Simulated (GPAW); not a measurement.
# GeS: G0W0 on several meshes in GPAW

Wanted: mesh dependence and cost of G0W0 for GeS.

Program: GPAW 26.7.0. Level of theory: PBE and many-body steps on it, plane waves. Results are calculated unless marked as measured.

## Step 1: The structure

The cell holds 4 atoms: 2 Ge and 2 S. Its edges and angles: a = 3.646 Å, b = 4.299 Å, c = 13.700 Å, α = 90.0°, β = 90.0°, γ = 90.0°. It derives from GeS. Vacuum lies along c.

Structure file:

```xyz
4
Lattice="3.6460 0.0000 0.0000 0.0000 4.2990 0.0000 0.0000 0.0000 13.7000" Properties=species:S:1:pos:R:3
Ge    0.9115    1.6005    5.5095
Ge    2.7345    3.7500    8.1905
S     0.9115    2.1594    7.8929
S     2.7345    0.0099    5.8071
```

## Step 2: Empty states on the mesh, 8×6×1 mesh, 236 bands

This step: GPAW 26.7.0; DFT, PBE, plane waves, PAW.

The sums over transitions need many empty states on a uniform mesh; this step solves for them.

run.py reads:

```python
import json
import numpy as np
from gpaw.mpi import world
from gpaw import GPAW

calc = GPAW('gs.gpw').fixed_density(kpts={'size': (8, 6, 1), 'gamma': True},
    nbands=275,
    convergence={'bands': 236},
    update_fermi_level=True,
    txt='nscf.txt')
calc.write('full.gpw', mode='all')
res = {}
kpts = calc.get_ibz_k_points()
res['kpts'] = kpts
res['eigenvalues'] = [calc.get_eigenvalues(kpt=k) for k in range(len(kpts))]
res['n_electrons'] = calc.get_number_of_electrons()

if world.rank == 0:
    with open('result.json', 'w') as f:
        json.dump(res, f, default=lambda x: x.tolist())
```

Run with:

```bash
> mpirun -n 8 gpaw python run.py
```

Numbers of over 12 decimals in the logs are rounded to 6 here.

Log:

```text
Diagonalizing LCAO Hamiltonian
Converting LCAO to pw mode
convergence criteria:
- Maximum integral of absolute [eigenst]ate change: 4e-08 eV^2 / valence electron
maximum number of iterations: 100

SCF iterations
|iter     |     time |      energy | eigst |  dens |
|iter:   1|  |             | +4.51 |       |
|iter:   2|  |             | +3.32 |       |
|iter:   3|  |             | +2.21 |       |
[...]
|iter:  14|  |             | -6.69 |       |
|iter:  15|  |             | -7.01 |       |
|iter:  16|  |             | -7.40c|       |
SCF steps: 16
  __  _  _
 | _ |_)|_||  |
 |__||  | ||/\| - 26.7.0

Input parameters:
  mode=PW(ecut=450.000000),
  convergence={'bands': 236},
  gpts=array([18, 24, 70]),
  kpts=MonkhorstPack(size=(8, 6, 1), gamma=True),
  maxiter=100,
  nbands=275,
  occupations=Occupations(name='fermi-dirac', width=0.001, fixmagmom=False),
  parallel={},
  xc=XC(name='PBE')
# Writing to full.gpw (mode='all')
  [... matrices ...]

timing:  # [seconds]
  Total: 0.538  # ━━━━━━━━━━━━━━━━━━━━━━━━━━━━━━━━━━━━━━━━━━━━━━━━━━━━━━━━━━━
```

Wall time 2.7 min (8 MPI ranks of AMD EPYC 7R43, shared host); peak memory 2.3 GiB.

This step gave:

```yaml
gap: 1.443 eV
k_of_the_valence_top: 0, 0, 0
k_of_the_conduction_bottom: 0, 0, 0
least_direct_gap: 1.443 eV
k_points_computed: 26
lowest_point_of_the_top_converged_band_above_the_valence_top: 57.4349 eV
```

On this mesh the gap is 1.443 eV.

## Step 3: 8×6×1

Now the one-shot GW correction: screening in the RPA, then the self-energy of the levels asked for.

This step: G0W0 on PBE, plane waves, PAW.

run.py reads:

```python
import json
import numpy as np
from gpaw.mpi import world
from gpaw.response.g0w0 import G0W0

gw = G0W0('full.gpw',
    filename='gw',
    kpts=[0],
    bands=(8, 12),
    ecut=36,
    nbands=105,
    truncation='2D',
    integrate_gamma='sphere',
    q0_correction=True,
    frequencies={'type': 'nonlinear', 'domega0': 0.15, 'omega2': 15.0},
    eta=0.1,
    nblocksmax=True)
gw.calculate()
res = {mode: {k: v for k, v in r.items() if k != 'sigma_eskwn'}
       for mode, r in gw.all_results.items()}

if world.rank == 0:
    with open('result.json', 'w') as f:
        json.dump(res, f, default=lambda x: x.tolist())
```

Run with:

```bash
> mpirun -n 8 gpaw python run.py
```

Log:

```text
Using integrator: PointIntegrator
NonLinearFrequencyDescriptor(from 0.000 to 48.321 eV, 139 points)
Nonperiodic BCs:  [False False  True]
Using integrator: PointIntegrator
NonLinearFrequencyDescriptor(from 0.000 to 48.321 eV, 139 points)
Nonperiodic BCs:  [False False  True]
Applying analytical 2D correction to W:
    Evaluating Gamma point contribution to W on a 15x17x1 grid
  ___  _ _ _
 |   || | | |
 | | || | | |
 |__ ||_____|
 |___|

BZ k-points: Symmetries present (total): 1

  [... matrices ...]
48 k-points: 8 x 6 x 1 Monkhorst-Pack grid + [1/16,1/12,0.000000]
26 k-points in the irreducible part of the Brillouin zone
       k-points in crystal coordinates                weights
   0:     0.00000000    0.00000000    0.00000000          1/48
   1:     0.00000000    0.16666667    0.00000000          2/48
   2:     0.00000000    0.33333333    0.00000000          2/48
   3:     0.00000000    0.50000000    0.00000000          1/48
   4:     0.12500000   -0.33333333    0.00000000          2/48
   5:     0.12500000   -0.16666667    0.00000000          2/48
   6:     0.12500000    0.00000000    0.00000000          2/48
   7:     0.12500000    0.16666667    0.00000000          2/48
   8:     0.12500000    0.33333333    0.00000000          2/48
   9:     0.12500000    0.50000000    0.00000000          2/48
          ...
  25:     0.50000000    0.50000000    0.00000000          1/48

Distributing spins, k-points and bands (1 x 1 x 4) over 1 process
Number of blocks: 8

Quasi particle states:
k-points (IBZ indices): [0]
Band range: (8, 12)
  [... matrices ...]
Computational parameters:
Plane wave cut-off: 36 eV
Number of bands: 105
Coulomb cutoff: 2D
Broadening: 0.1 eV

fxc modes: GW
Kernel: RPA
Using full-frequency real axis integration
Summing all q:

Calculating screened Coulomb potential
2D Coulomb truncation
NonLinearFrequencyDescriptor(from 0.000 to 48.321 eV, 139 points)
Removing empty qpoint cache files...

Calculating chi0 body with:
    Ground state adapter containing:
    Number of spins: 1
    Number of kpoints: 48
    Number of irreducible kpoints: 26
    Number of completely occupied states: 10
    Number of partially occupied states: 10
    Occupied states memory: 4.6142578125 M / cpu

    Linear response parametrization:
    q_c: [0.0, 1.3877787807814457e-17, 0.0]
    Number of frequency points: 139
    Planewave cutoff: 36.0
    Number of bands: 105
    Number of planewaves: 103
    Broadening (eta): 0.1
    comm.size: 8
    kncomm.size: 1
    blockcomm.size: 8

    Memory estimate of potentially large arrays:
        chi0_wGG: 2.812674 M / cpu
Integrating chi0 body.

Symmetries of q_c:
    Direct symmetries (Uq -> q): 1
    Indirect symmetries (TUq -> q): 1
In total 2 allowed symmetries.

  [... matrices ...]
26 groups of equivalent kpoints. 45.833333% reduction.

Integral kind: spectral function
Integrating chi0 head and wings.

Symmetries of q_c:
    Direct symmetries (Uq -> q): 1
    Indirect symmetries (TUq -> q): 1
In total 2 allowed symmetries.

  [... matrices ...]
26 groups of equivalent kpoints. 45.833333% reduction.

Integral kind: spectral function wings

Calculating chi0 body with:
    Ground state adapter containing:
    Number of spins: 1
    Number of kpoints: 48
    Number of irreducible kpoints: 26
    Number of completely occupied states: 10
    Number of partially occupied states: 10
    Occupied states memory: 4.6142578125 M / cpu

[... the further q-points ...]

Results:
f:      Occupation numbers
eps:     KS-eigenvalues [eV]
vxc:     KS vxc [eV]
exx:     Exact exchange [eV]
sigma:   Self-energies [eV]
dsigma:  Self-energy derivatives
Z:       Renormalization factors
qp:      QP-energies [eV]

k-point 0 (0): (0.000, 0.000, 0.000)                GW
band       f     eps     vxc     exx   sigma  dsigma       Z      qp
                                                                   GW
   8   1.000  -2.491 -13.557 -16.358   2.308  -0.393   0.718  -2.845
   9   1.000  -0.817 -15.245 -17.129   1.708  -0.344   0.744  -0.949
  10   0.000   0.626  -9.762  -6.250  -2.495  -0.292   0.774   1.413
  11   0.000   1.936 -11.468  -7.167  -3.069  -0.306   0.766   2.879
```

Run time: 2.9 min. Hardware: 8 MPI ranks; peak memory 2.9 GiB.

Numbers from this step:

- G0W0 gap on the points computed: 2.362 eV
- least direct G0W0 gap on the computed points: 2.362 eV
- Z at the valence top: 0.7440
- Z at the conduction bottom: 0.7743
- starting gap on the mesh: 1.443 eV
- k of the valence top: 0, 0, 0
- k of the conduction bottom: 0, 0, 0

The gap on the mesh goes from 1.44 eV to 2.36 eV, a correction of +0.92 eV.

## Step 4: Empty states on the mesh, 6×4×1 mesh, 115 bands

This step: DFT, PBE, plane waves, PAW.

run.py reads:

```python
import json
import numpy as np
from gpaw.mpi import world
from gpaw import GPAW

calc = GPAW('gs.gpw').fixed_density(kpts={'size': (6, 4, 1), 'gamma': True},
    nbands=134,
    convergence={'bands': 115},
    update_fermi_level=True,
    txt='nscf.txt')
calc.write('full.gpw', mode='all')
res = {}
kpts = calc.get_ibz_k_points()
res['kpts'] = kpts
res['eigenvalues'] = [calc.get_eigenvalues(kpt=k) for k in range(len(kpts))]
res['n_electrons'] = calc.get_number_of_electrons()

if world.rank == 0:
    with open('result.json', 'w') as f:
        json.dump(res, f, default=lambda x: x.tolist())
```

Run with:

```bash
> mpirun -n 8 gpaw python run.py
```

Log:

```text
Diagonalizing LCAO Hamiltonian
Converting LCAO to pw mode
convergence criteria:
- Maximum integral of absolute [eigenst]ate change: 4e-08 eV^2 / valence electron
maximum number of iterations: 100

SCF iterations
|iter     |     time |      energy | eigst |  dens |
|iter:   1|  |             | +4.11 |       |
|iter:   2|  |             | +2.87 |       |
|iter:   3|  |             | +1.75 |       |
[...]
|iter:  13|  |             | -7.03 |       |
|iter:  14|  |             | -7.36 |       |
|iter:  15|  |             | -7.72c|       |
SCF steps: 15
  __  _  _
 | _ |_)|_||  |
 |__||  | ||/\| - 26.7.0

Input parameters:
  mode=PW(ecut=450.000000),
  convergence={'bands': 115},
  gpts=array([18, 24, 70]),
  kpts=MonkhorstPack(size=(6, 4, 1), gamma=True),
  maxiter=100,
  nbands=134,
  occupations=Occupations(name='fermi-dirac', width=0.001, fixmagmom=False),
  parallel={},
  xc=XC(name='PBE')
# Writing to full.gpw (mode='all')
  [... matrices ...]

timing:  # [seconds]
  Total: 0.351  # ━━━━━━━━━━━━━━━━━━━━━━━━━━━━━━━━━━━━━━━━━━━━━━━━━━━━━━━━━━━
```

The job ended after 38 s (8 MPI ranks; peak memory 2 GiB; 5 min of CPU time).

This step gave:

| Property | Result |
| --- | --- |
| gap | 1.443 eV |
| k of the valence top | 0, 0, 0 |
| k of the conduction bottom | 0, 0, 0 |
| least direct gap | 1.443 eV |
| k points computed | 14 |
| lowest point of the top converged band, above the valence top | 33.84 eV |

On this mesh the gap is 1.443 eV.

## Step 5: 6×4×1

This step: G0W0 on PBE, plane waves, PAW.

run.py reads:

```python
import json
import numpy as np
from gpaw.mpi import world
from gpaw.response.g0w0 import G0W0

gw = G0W0('full.gpw',
    filename='gw',
    kpts=[0],
    bands=(8, 12),
    ecut=36,
    nbands=105,
    truncation='2D',
    integrate_gamma='sphere',
    q0_correction=True,
    frequencies={'type': 'nonlinear', 'domega0': 0.15, 'omega2': 15.0},
    eta=0.1,
    nblocksmax=True)
gw.calculate()
res = {mode: {k: v for k, v in r.items() if k != 'sigma_eskwn'}
       for mode, r in gw.all_results.items()}

if world.rank == 0:
    with open('result.json', 'w') as f:
        json.dump(res, f, default=lambda x: x.tolist())
```

Run with:

```bash
> mpirun -n 8 gpaw python run.py
```

Log:

```text
Using integrator: PointIntegrator
NonLinearFrequencyDescriptor(from 0.000 to 48.321 eV, 139 points)
Nonperiodic BCs:  [False False  True]
Using integrator: PointIntegrator
NonLinearFrequencyDescriptor(from 0.000 to 48.321 eV, 139 points)
Nonperiodic BCs:  [False False  True]
Applying analytical 2D correction to W:
    Evaluating Gamma point contribution to W on a 21x27x1 grid
  ___  _ _ _
 |   || | | |
 | | || | | |
 |__ ||_____|
 |___|

BZ k-points: Symmetries present (total): 1

  [... matrices ...]
24 k-points: 6 x 4 x 1 Monkhorst-Pack grid + [1/12,1/8,0.000000]
14 k-points in the irreducible part of the Brillouin zone
       k-points in crystal coordinates                weights
   0:     0.00000000    0.00000000    0.00000000          1/24
   1:     0.00000000    0.25000000    0.00000000          2/24
   2:     0.00000000    0.50000000    0.00000000          1/24
[...]
9:     0.33333333    0.25000000    0.00000000          2/24
          ...
  13:     0.50000000    0.50000000    0.00000000          1/24

Distributing spins, k-points and bands (1 x 1 x 4) over 1 process
Number of blocks: 8

Quasi particle states:
k-points (IBZ indices): [0]
Band range: (8, 12)
  [... matrices ...]
Computational parameters:
Plane wave cut-off: 36 eV
Number of bands: 105
Coulomb cutoff: 2D
Broadening: 0.1 eV

fxc modes: GW
Kernel: RPA
Using full-frequency real axis integration
Summing all q:

Calculating screened Coulomb potential
2D Coulomb truncation
NonLinearFrequencyDescriptor(from 0.000 to 48.321 eV, 139 points)
Removing empty qpoint cache files...

Calculating chi0 body with:
    Ground state adapter containing:
    Number of spins: 1
    Number of kpoints: 24
    Number of irreducible kpoints: 14
    Number of completely occupied states: 10
    Number of partially occupied states: 10
    Occupied states memory: 4.6142578125 M / cpu

    Linear response parametrization:
    q_c: [1.3877787807814457e-17, 0.0, 0.0]
    Number of frequency points: 139
    Planewave cutoff: 36.0
    Number of bands: 105
    Number of planewaves: 103
    Broadening (eta): 0.1
    comm.size: 8
    kncomm.size: 1
    blockcomm.size: 8

    Memory estimate of potentially large arrays:
        chi0_wGG: 2.812674 M / cpu
Integrating chi0 body.

Symmetries of q_c:
    Direct symmetries (Uq -> q): 1
    Indirect symmetries (TUq -> q): 1
In total 2 allowed symmetries.

  [... matrices ...]
14 groups of equivalent kpoints. 41.666667% reduction.

Integral kind: spectral function
Integrating chi0 head and wings.

Symmetries of q_c:
    Direct symmetries (Uq -> q): 1
    Indirect symmetries (TUq -> q): 1
In total 2 allowed symmetries.

  [... matrices ...]
14 groups of equivalent kpoints. 41.666667% reduction.

Integral kind: spectral function wings

Calculating chi0 body with:
    Ground state adapter containing:
    Number of spins: 1
    Number of kpoints: 24
    Number of irreducible kpoints: 14
    Number of completely occupied states: 10
    Number of partially occupied states: 10
    Occupied states memory: 4.6142578125 M / cpu

[... the further q-points ...]

Results:
f:      Occupation numbers
eps:     KS-eigenvalues [eV]
vxc:     KS vxc [eV]
exx:     Exact exchange [eV]
sigma:   Self-energies [eV]
dsigma:  Self-energy derivatives
Z:       Renormalization factors
qp:      QP-energies [eV]

k-point 0 (0): (0.000, 0.000, 0.000)                GW
band       f     eps     vxc     exx   sigma  dsigma       Z      qp
                                                                   GW
   8   1.000  -2.491 -13.557 -16.356   2.279  -0.384   0.722  -2.867
   9   1.000  -0.817 -15.245 -17.152   1.710  -0.338   0.747  -0.965
  10   0.000   0.626  -9.762  -6.229  -2.504  -0.293   0.773   1.421
  11   0.000   1.936 -11.468  -7.166  -3.056  -0.306   0.765   2.889
```

Wall time 59 s (8 MPI ranks); peak memory 2.3 GiB; 7.4 min of CPU time.

This step gave:

```
G0W0 gap on the points computed              : 2.386 eV
least direct G0W0 gap on the computed points : 2.386 eV
Z at the valence top                         : 0.7472
Z at the conduction bottom                   : 0.7732
starting gap on the mesh                     : 1.443 eV
k of the valence top                         : 0, 0, 0
k of the conduction bottom                   : 0, 0, 0
```

Against G0W0 in GPAW (8×6×1 mesh, 105 bands, screening to 36 eV, full frequency, Hilbert transform), the gap moves by +0.024 eV.

## Step 6: Side by side

Times are wall times on 8 MPI ranks of AMD EPYC 7R43, shared host, good to a factor of about two.

```
  run   mesh  bands  screening cutoff (eV)  DFT gap (eV)  gap on the mesh (eV)  direct (eV)     time
8×6×1  8×6×1    105                     36         1.443                 2.362        2.362  2.9 min
6×4×1  6×4×1    105                     36         1.443                 2.386        2.386     59 s
```

## Step 7: Outcome

```
8×6×1        : 2.362 eV
6×4×1        : 2.386 eV
known limits : not at the basis limit; no spin-orbit coupling
```

What this shows: 6×4×1: +0.024 eV against 8×6×1. Bands and cutoff are finite, so the gap is not at the basis limit. The miss can reach some tenths of an eV and take either sign; the mesh is an error of its own. These stock PAW sets were not made for GW; the filled d or f shell of Ge lies in the frozen core, which bears on start and correction. In the G0W0 runs levels were corrected at 1 k point alone, so a gap called «on the mesh» is the least over those, and an edge elsewhere would be missed. Mesh or cutoff lie under what a gap needs, so these runs test behaviour and cost; their gaps are not to be quoted. The many-body steps are scalar-relativistic: spin-orbit coupling is not in them.

[Paths, hosts, dates, memory and timing lines, banners, echoed tables and standing remarks are left out of the program output.]

[Logs are printed without paths, hosts, clocks, repeated set-up lines and the standing remarks that a program may print on its own settings, such as how far it seeks lower states.]

[Runs of the session that timed out or met a known fault of the program may be left out.]

[Hosts, paths, dates, database ids (printed as entryN), source tags and the programs' standing remarks are cut or masked in the printed files.]
